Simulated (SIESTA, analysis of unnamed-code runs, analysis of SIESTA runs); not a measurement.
# V_O in MgO (Fm-3m): how far do the levels depend on the basis? (SIESTA)

Question: at which Fermi levels does V_O in MgO (Fm-3m) change its charge, and how much of the answer depends on the basis? The model is a cell of 64 host atoms with 1 O taken out.

Program: SIESTA 5.4.2. Level of theory: SIESTA numerical-orbital DFT, PBE, DZP basis, PseudoDojo 0.4.1 potentials converted to PSML; charged supercells in a uniform background, point-charge correction with alignment at far sites. Results are calculated unless marked as measured.

**What experiment says.**

For MgO, rocksalt (bulk crystal), “Electronic structure of alkaline earth and post-transition metal oxides” (2009, arxiv:0908.1581) quotes earlier work: band gap (literature experimental gap) 7.83 eV [Literature value based on experiment; other listed experimental values range from 7.7 to …].

Most raw output is cut from this account.

### Step 1. Set-up

The cell holds 63 atoms: 32 Mg and 31 O. Cell: a = 8.500 Å, b = 8.500 Å, c = 8.500 Å, α = 90.0°, β = 90.0°, γ = 90.0°. It derives from MgO (space group Fm-3m). Nearest the centre at fractional (0.000, 0.000, 0.250): Mg1 at 2.12 Å, Mg2 at 2.12 Å, Mg3 at 2.12 Å, Mg8 at 2.12 Å, Mg17 at 2.12 Å, Mg34 at 2.12 Å, O7 at 3.01 Å, O6 at 3.01 Å.

As a file:

```xyz
63
Lattice="8.5000 0.0000 0.0000 0.0000 8.5000 0.0000 0.0000 0.0000 8.5000" Properties=species:S:1:pos:R:3 pbc="T T T"
Mg    0.0000    0.0000    0.0000
Mg    0.0000    2.1250    2.1250
Mg    2.1250    0.0000    2.1250
Mg    2.1250    2.1250    0.0000
O     0.0000    2.1250    0.0000
O     2.1250    0.0000    0.0000
O     2.1250    2.1250    2.1250
Mg    0.0000    0.0000    4.2500
Mg    0.0000    2.1250    6.3750
Mg    2.1250    0.0000    6.3750
Mg    2.1250    2.1250    4.2500
O     0.0000    0.0000    6.3750
O     0.0000    2.1250    4.2500
O     2.1250    0.0000    4.2500
O     2.1250    2.1250    6.3750
Mg    0.0000    4.2500    0.0000
Mg    0.0000    6.3750    2.1250
Mg    2.1250    4.2500    2.1250
Mg    2.1250    6.3750    0.0000
O     0.0000    4.2500    2.1250
O     0.0000    6.3750    0.0000
O     2.1250    4.2500    0.0000
O     2.1250    6.3750    2.1250
Mg    0.0000    4.2500    4.2500
Mg    0.0000    6.3750    6.3750
Mg    2.1250    4.2500    6.3750
Mg    2.1250    6.3750    4.2500
O     0.0000    4.2500    6.3750
O     0.0000    6.3750    4.2500
O     2.1250    4.2500    4.2500
O     2.1250    6.3750    6.3750
Mg    4.2500    0.0000    0.0000
Mg    4.2500    2.1250    2.1250
Mg    6.3750    0.0000    2.1250
Mg    6.3750    2.1250    0.0000
O     4.2500    0.0000    2.1250
O     4.2500    2.1250    0.0000
O     6.3750    0.0000    0.0000
O     6.3750    2.1250    2.1250
Mg    4.2500    0.0000    4.2500
Mg    4.2500    2.1250    6.3750
Mg    6.3750    0.0000    6.3750
Mg    6.3750    2.1250    4.2500
O     4.2500    0.0000    6.3750
O     4.2500    2.1250    4.2500
O     6.3750    0.0000    4.2500
O     6.3750    2.1250    6.3750
Mg    4.2500    4.2500    0.0000
Mg    4.2500    6.3750    2.1250
Mg    6.3750    4.2500    2.1250
Mg    6.3750    6.3750    0.0000
O     4.2500    4.2500    2.1250
O     4.2500    6.3750    0.0000
O     6.3750    4.2500    0.0000
O     6.3750    6.3750    2.1250
Mg    4.2500    4.2500    4.2500
Mg    4.2500    6.3750    6.3750
Mg    6.3750    4.2500    6.3750
Mg    6.3750    6.3750    4.2500
O     4.2500    4.2500    6.3750
O     4.2500    6.3750    4.2500
O     6.3750    4.2500    4.2500
O     6.3750    6.3750    6.3750
```

The host's dielectric constants go in as inputs: 3.10 for the electrons alone, 9.80 with the ions, taken as given.

The cell's shortest repeat is 8.5 Å.

### Step 2. The host's atoms

The lattice is taken as given; only the atoms of the primitive cell may move.

Contents of host.fdf:

```
SystemName                      MgO
SystemLabel                     host
NumberOfSpecies                 2
NumberOfAtoms                   2
%block ChemicalSpeciesLabel
  1   12 Mg
  2    8 O
%endblock ChemicalSpeciesLabel
LatticeConstant                 1.0 Ang
%block LatticeVectors
     0.000000000     2.125000000     2.125000000
     2.125000000     0.000000000     2.125000000
     2.125000000     2.125000000     0.000000000
%endblock LatticeVectors
AtomicCoordinatesFormat         Fractional
%block AtomicCoordinatesAndAtomicSpecies
     0.000000000     0.000000000     0.000000000  1
     0.500000000     0.500000000     0.500000000  2
%endblock AtomicCoordinatesAndAtomicSpecies
%block kgrid.MonkhorstPack
    9   0   0  0.00
    0   9   0  0.00
    0   0   9  0.00
%endblock kgrid.MonkhorstPack
XC.Functional                   GGA
XC.Authors                      PBE
PAO.BasisSize                   DZP
PAO.EnergyShift                 0.02 Ry
Mesh.Cutoff                     300 Ry
OccupationFunction              FD
ElectronicTemperature           0.01 eV
MaxSCFIterations                150
SCF.MustConverge                true
SCF.Mixer.Method                Pulay
SCF.Mixer.Weight                0.2
SCF.Mixer.History               10
SCF.DM.Tolerance                3.0e-4
SCF.H.Tolerance                 3.0e-3 eV
WriteForces                     true
Charge.Mulliken                 end
MD.TypeOfRun                    Broyden
MD.Steps                        90
MD.MaxForceTol                  0.01 eV/Ang
MD.MaxDispl                     0.15 Ang
WriteCoorStep                   true
AtomCoorFormatOut               Fractional
```

Run with:

```bash
OMP_NUM_THREADS=1 siesta host.fdf > host.out
```

Elapsed: 10 s, on 1 MPI rank of Intel Xeon at 2.80GHz (Skylake/Cascade Lake), shared host; peak memory 0.18 GiB.

The cell keeps a pressure of -0.63 GPa at this level.

### Step 3. Is the host at rest in this supercell?

The defect-free supercell is relaxed from atoms displaced by 0.05 Å at random. If the crystal tilts or distorts on its own, that energy would otherwise be counted to the defect.

Contents of host.fdf:

```
SystemName                      MgO
SystemLabel                     host
NumberOfSpecies                 2
NumberOfAtoms                   64
%block ChemicalSpeciesLabel
  1   12 Mg
  2    8 O
%endblock ChemicalSpeciesLabel
LatticeConstant                 1.0 Ang
%block LatticeVectors
     8.500000000     0.000000000     0.000000000
     0.000000000     8.500000000     0.000000000
     0.000000000     0.000000000     8.500000000
%endblock LatticeVectors
AtomicCoordinatesFormat         Fractional
%block AtomicCoordinatesAndAtomicSpecies
    -0.004774815     0.001195223     0.003220971  1
     0.002079741     0.246324404     0.254094722  1
     0.253320528     0.003337180     0.253526953  1
     0.252523960     0.255126261    -0.001397553  1
[... 54 atom lines left out ...]
     0.751718936     0.494400000     0.749463962  1
     0.752824749     0.745834731     0.503045227  1
     0.505795557     0.500456840     0.749102843  2
     0.503686737     0.754273374     0.498342193  2
     0.754403053     0.503254472     0.502150258  2
     0.753486132     0.753263091     0.746564714  2
%endblock AtomicCoordinatesAndAtomicSpecies
%block kgrid.MonkhorstPack
    1   0   0  0.25
    0   1   0  0.25
    0   0   1  0.25
%endblock kgrid.MonkhorstPack
XC.Functional                   GGA
XC.Authors                      PBE
PAO.BasisSize                   DZP
PAO.EnergyShift                 0.02 Ry
Mesh.Cutoff                     300 Ry
OccupationFunction              FD
ElectronicTemperature           0.01 eV
MaxSCFIterations                150
SCF.MustConverge                true
SCF.Mixer.Method                Pulay
SCF.Mixer.Weight                0.2
SCF.Mixer.History               10
SCF.DM.Tolerance                3.0e-4
SCF.H.Tolerance                 3.0e-3 eV
WriteForces                     true
Charge.Mulliken                 end
MD.TypeOfRun                    Broyden
MD.Steps                        90
MD.MaxForceTol                  0.02 eV/Ang
MD.MaxDispl                     0.15 Ang
WriteCoorStep                   true
AtomCoorFormatOut               Fractional
```

Run with:

```bash
OMP_NUM_THREADS=1 mpirun -n 4 siesta host.fdf > host.out
```

It took 6.7 min on 4 MPI ranks; peak memory 1 GiB.

After 9 steps the atoms stand at most 0.00 Å from their symmetric sites, so the symmetric structure holds.

### Step 4. Band edges

Levels are counted from the valence top, which comes from the unit cell, dense mesh; the energy of the host comes from the defect-free supercell at the defects' own k-points, so that the host's part of the sampling error cancels.

Contents of host.fdf:

```
SystemName                      MgO
SystemLabel                     host
NumberOfSpecies                 2
NumberOfAtoms                   2
%block ChemicalSpeciesLabel
  1   12 Mg
  2    8 O
%endblock ChemicalSpeciesLabel
LatticeConstant                 1.0 Ang
%block LatticeVectors
     0.000000000     2.125000000     2.125000000
     2.125000000     0.000000000     2.125000000
     2.125000000     2.125000000     0.000000000
%endblock LatticeVectors
AtomicCoordinatesFormat         Fractional
%block AtomicCoordinatesAndAtomicSpecies
     0.000000000     0.000000000     0.000000000  1
     0.500000000     0.500000000     0.500000000  2
%endblock AtomicCoordinatesAndAtomicSpecies
%block kgrid.MonkhorstPack
   14   0   0  0.00
    0  14   0  0.00
    0   0  14  0.00
%endblock kgrid.MonkhorstPack
XC.Functional                   GGA
XC.Authors                      PBE
PAO.BasisSize                   DZP
PAO.EnergyShift                 0.02 Ry
Mesh.Cutoff                     300 Ry
OccupationFunction              FD
ElectronicTemperature           0.01 eV
MaxSCFIterations                150
SCF.MustConverge                true
SCF.Mixer.Method                Pulay
SCF.Mixer.Weight                0.2
SCF.Mixer.History               10
SCF.DM.Tolerance                1.0e-4
SCF.H.Tolerance                 1.0e-3 eV
WriteForces                     true
Charge.Mulliken                 end
```

Run with:

```bash
OMP_NUM_THREADS=1 siesta host.fdf > host.out
```

Run time: 37 s. Hardware: 1 MPI rank; peak memory 0.18 GiB.

The gap at this level is 4.27 eV.

Test of the sampling: at one point at (¼, ¼, ¼) the host's energy lies 3 meV an atom above its value on the primitive cell's dense mesh, close enough for the relaxations.

### Step 5. Relaxing each charge state

Each state starts from all atoms displaced at random, so that no symmetry of the ideal site is imposed. An odd electron count needs spin polarisation, and the total moment is held fixed to keep the state apart from its neighbours in spin. Basis functions without a nucleus stand at the vacant site, for electrons that may collect there. Charge +1 is shown in full.

Contents of defect.fdf:

```
SystemName                      Mg32O31
SystemLabel                     defect
NumberOfSpecies                 3
NumberOfAtoms                   64
%block ChemicalSpeciesLabel
  1   12 Mg
  2    8 O
  3   -8 O_ghost
%endblock ChemicalSpeciesLabel
LatticeConstant                 1.0 Ang
%block LatticeVectors
     8.500000000     0.000000000     0.000000000
     0.000000000     8.500000000     0.000000000
     0.000000000     0.000000000     8.500000000
%endblock LatticeVectors
AtomicCoordinatesFormat         Fractional
%block AtomicCoordinatesAndAtomicSpecies
     0.002138450     0.005084115     0.002044721  1
    -0.004650418     0.253230833     0.251592923  1
     0.246374343     0.003923870     0.252461694  1
     0.252784059     0.250269026     0.005174815  1
    -0.004839355     0.248929493    -0.003168081  2
     0.255276338     0.000349985    -0.002576790  2
     0.244412444     0.248162092     0.250058184  2
    -0.000975128     0.004578610     0.503561956  1
    -0.004819623     0.246641908     0.749689308  1
     0.245230409     0.002413579     0.752455140  1
     0.255144362     0.247298832     0.499082774  1
     0.005357382     0.001696046     0.751738953  2
    -0.001743219     0.244410662     0.500567946  2
     0.250455140    -0.005124266     0.497147489  2
     0.249555116     0.244165970     0.749393163  2
     0.001087562     0.500405331    -0.005766714  1
     0.003124335     0.754689369     0.251688321  1
     0.246011520     0.503566454     0.247555720  1
     0.253114081     0.746203614     0.003239141  1
    -0.000091648     0.494295817     0.248566133  2
     0.000311764     0.751571956    -0.005659844  2
     0.244652715     0.500963754    -0.002253841  2
     0.250756791     0.752440696     0.244701666  2
     0.001163890     0.505603071     0.498638739  1
    -0.004203341     0.753899704     0.751313891  1
     0.252984658     0.498849905     0.745063283  1
     0.249281858     0.747089667     0.505061256  1
     0.000560774     0.495276950     0.746538727  2
     0.004043462     0.753110023     0.497070794  2
     0.249990457     0.504054280     0.504262018  2
     0.255615265     0.751643649     0.749392307  2
     0.499390845     0.002484510    -0.005297001  1
     0.499430615     0.250135514     0.244146837  1
     0.751731253    -0.003387879     0.254486325  1
     0.749470831     0.252819405     0.005135466  1
     0.501257888    -0.002876662     0.245025605  2
     0.505465759     0.249653073    -0.002146438  2
     0.750958611    -0.001271958     0.005662620  2
     0.750278928     0.250113037     0.244125351  2
     0.502098348    -0.004620016     0.502975645  1
     0.502736729     0.247261927     0.745571078  1
     0.751293149     0.005341099     0.747901785  1
     0.745453019     0.252141233     0.496943505  1
     0.496336793    -0.002520083     0.753851256  2
     0.495434113     0.253130457     0.498011285  2
     0.746210355    -0.001434911     0.495736000  2
     0.750024446     0.245782882     0.745899099  2
     0.505874424     0.499785563    -0.000217331  1
     0.504294165     0.746467057     0.248081528  1
     0.751974354     0.501311515     0.244616327  1
     0.753336653     0.747635934    -0.004228476  1
     0.497212726     0.498791130     0.255037044  2
     0.497171760     0.750385129    -0.005143424  2
     0.749990091     0.505688766    -0.001496635  2
     0.746181380     0.751404697     0.254248181  2
     0.501866439     0.505547291     0.500588253  1
     0.494287090     0.748785119     0.749300860  1
     0.753084950     0.499148092     0.754935526  1
     0.744964923     0.752500072     0.498268033  1
     0.496320941     0.502000006     0.754131172  2
     0.502718540     0.750888627     0.494859770  2
     0.755258436     0.501611936     0.497913715  2
     0.747366476     0.750293805     0.744748304  2
     0.000000000     0.000000000     0.250000000  3
%endblock AtomicCoordinatesAndAtomicSpecies
%block kgrid.MonkhorstPack
    1   0   0  0.25
    0   1   0  0.25
    0   0   1  0.25
%endblock kgrid.MonkhorstPack
XC.Functional                   GGA
XC.Authors                      PBE
PAO.BasisSize                   DZP
PAO.EnergyShift                 0.02 Ry
Mesh.Cutoff                     300 Ry
NetCharge                       1.0
Spin                            polarized
%block DM.InitSpin
     1   0.200
     2   0.200
     3   0.200
     8   0.200
    17   0.200
%endblock DM.InitSpin
Spin.Fix                        true
Spin.Total                      1.0
OccupationFunction              FD
ElectronicTemperature           0.01 eV
MaxSCFIterations                150
SCF.MustConverge                true
SCF.Mixer.Method                Pulay
SCF.Mixer.Weight                0.1
SCF.Mixer.History               10
SCF.DM.Tolerance                3.0e-4
SCF.H.Tolerance                 3.0e-3 eV
WriteForces                     true
Charge.Mulliken                 end
SaveRho                         true
SaveElectrostaticPotential      true
Charge.Hirshfeld                end
Charge.Voronoi                  end
MD.TypeOfRun                    Broyden
MD.Steps                        90
MD.MaxForceTol                  0.03 eV/Ang
MD.MaxDispl                     0.15 Ang
WriteCoorStep                   true
AtomCoorFormatOut               Fractional
%block Geometry.Constraints
  atom [64]
%endblock Geometry.Constraints
```

Run with:

```bash
OMP_NUM_THREADS=1 siesta defect.fdf > defect.out
```

Run time: 26 min. Hardware: 1 MPI rank; peak memory 0.62 GiB.

The steps and moves of this run count from the displaced start.

Relaxation path:

```csv
step,energy less that of the first step (eV),largest force (eV/Å)
0,0.0000,2.2559
1,-0.8399,1.4188
2,-1.3934,0.3566
3,-1.4802,0.2350
4,-1.5168,0.1152
5,-1.5260,0.0766
6,-1.5299,0.0440
7,-1.5316,0.0317
8,-1.5322,0.0261
```

The atoms that moved most (Å):

```csv
atom,dx,dy,dz,length
Mg17,-0.026,-0.119,-0.023,0.124
Mg3,0.116,-0.032,-0.027,0.123
Mg1,-0.018,-0.041,-0.112,0.120
Mg34,-0.103,0.032,-0.044,0.116
O6,-0.064,-0.001,0.041,0.076
Mg2,0.037,0.062,-0.020,0.075
O55,0.053,0.011,-0.044,0.069
Mg8,0.008,-0.037,0.058,0.069
```

Neighbours of the ideal centre at the end:

```csv
atom,distance (Å)
Mg17,2.205
Mg3,2.210
Mg8,2.213
Mg34,2.213
Mg2,2.213
Mg1,2.219
O29,2.967
O14,2.970
O13,2.971
O46,2.972
O55,2.976
O7,2.977
O38,2.978
O6,2.978
O21,2.978
O23,2.979
```

Energies on the run's own zero. States near gap, by row:

```csv
spin,k,band,energy (eV),filled by count
up,0,249,-6.41,1
up,0,250,-6.409,1
up,0,251,-6.161,1
up,0,252,-6.16,1
up,0,253,-4.242,1
up,0,254,-0.7524,0
up,0,255,0.0981,0
up,0,256,0.1029,0
up,0,257,0.6122,0
down,0,248,-6.404,1
down,0,249,-6.403,1
down,0,250,-6.402,1
down,0,251,-6.152,1
down,0,252,-6.151,1
down,0,253,-2.883,0
down,0,254,-0.6113,0
down,0,255,0.4129,0
down,0,256,0.4146,0
```

The states that were run, at one point at (¼, ¼, ¼), on 1 MPI rank of Intel Xeon at 2.80GHz (Skylake/Cascade Lake), shared host:

```csv
charge,moment (μB),outcome,structures computed,largest displacement of a host atom from its site (Å),lowest empty less highest filled level (eV),time
0,0,converged,8,0.02,2.96,15 min
+2,0,converged,9,0.17,2.57,18 min
+1,1,converged,9,0.09,1.36,26 min
```

Against the host's sites the lattice moves most at charge +2 (0.17 Å); the smallest move among the states is 0.02 Å.

### Step 6. Corrections and levels

A charged cell interacts with its images and the background. The point-charge term, screened by the static dielectric constant, takes that out, and the potential far from the defect is aligned with the host's. Chemical potentials: O (O2 molecule), run alike.

By state, in eV; the first energy still holds the atoms taken out or put in:

```csv
charge,moment (μB),"energy over the host, electrons at the valence top",point-charge term,potential shift at far sites,its spread,correction
0,0,453.828,0.000,-,-,0.000
+1,1,451.174,0.245,-0.012,0.046,0.233
+2,0,449.150,0.981,-0.038,0.080,0.906
```

Potentials at atomic sites for charge +1, some of the atoms; distances and the model charge refer to the site on which the defect was built:

```csv
atom,distance from that site (Å),potential less the host's (eV),point-charge model (eV)
Mg17,2.205,-0.110,-0.203
O29,2.967,-0.013,-0.047
O38,2.978,-0.015,-0.045
Mg11,3.674,0.113,0.034
Mg19,3.685,0.112,0.035
Mg25,4.751,0.024,0.062
Mg16,4.755,0.024,0.061
O62,5.195,0.116,0.091
O61,5.197,0.121,0.091
O44,6.008,-0.003,0.101
Mg56,6.374,0.144,0.120
```

Over the charge states the far sites scatter by a standard deviation of up to 0.08 eV about the model once its mean shift is taken off, which is the uncertainty of the alignment.

Chemical potentials of the elements' reference phases in the same program. Formation energy by charge state (elemental references; gap 4.27 eV):

```csv
charge,at valence top (eV),at conduction bottom (eV),correction included (eV)
+2,3.71,12.25,0.91
+1,5.06,9.33,0.23
0,7.48,7.48,0.00
```

```json
{"Fermi level (eV)": "0.00", "lowest formation energy (eV)": "3.71"}
{"Fermi level (eV)": "0.39", "lowest formation energy (eV)": "4.48"}
{"Fermi level (eV)": "0.78", "lowest formation energy (eV)": "5.26"}
{"Fermi level (eV)": "1.16", "lowest formation energy (eV)": "6.03"}
{"Fermi level (eV)": "1.55", "lowest formation energy (eV)": "6.61"}
{"Fermi level (eV)": "1.94", "lowest formation energy (eV)": "7.00"}
{"Fermi level (eV)": "2.33", "lowest formation energy (eV)": "7.39"}
{"Fermi level (eV)": "2.72", "lowest formation energy (eV)": "7.48"}
{"Fermi level (eV)": "3.11", "lowest formation energy (eV)": "7.48"}
{"Fermi level (eV)": "3.49", "lowest formation energy (eV)": "7.48"}
{"Fermi level (eV)": "3.88", "lowest formation energy (eV)": "7.48"}
{"Fermi level (eV)": "4.27", "lowest formation energy (eV)": "7.48"}
```

So at this level: (+2/+1) at 1.35 eV (2.02 without the correction) and (+1/0) at 2.42 eV (2.65 without the correction), in a gap of 4.27 eV.

(Part 1 of 2 ends here.)

[Logs are printed without paths, hosts, clocks, repeated set-up lines and the standing remarks that a program may print on its own settings, such as how far it seeks lower states.]

[Hosts, paths, dates, database ids (printed as entryN), source tags and the programs' standing remarks are cut or masked in the printed files.]

[For some hosts the program warned that the k-mesh of the response run may be too coarse for force constants and the static dielectric constant; such warnings are not shown here.]

[Charge tables in the logs are Mulliken or Hirshfeld populations, whose sizes and signs can differ; where basis functions stand at a vacancy, SIESTA counts their charge against the missing atom's valence.]

[In relaxation paths of CP2K, step 0 can be the structure after the first move, since the trajectory file begins there, and the last row can be the final structure solved once more.]
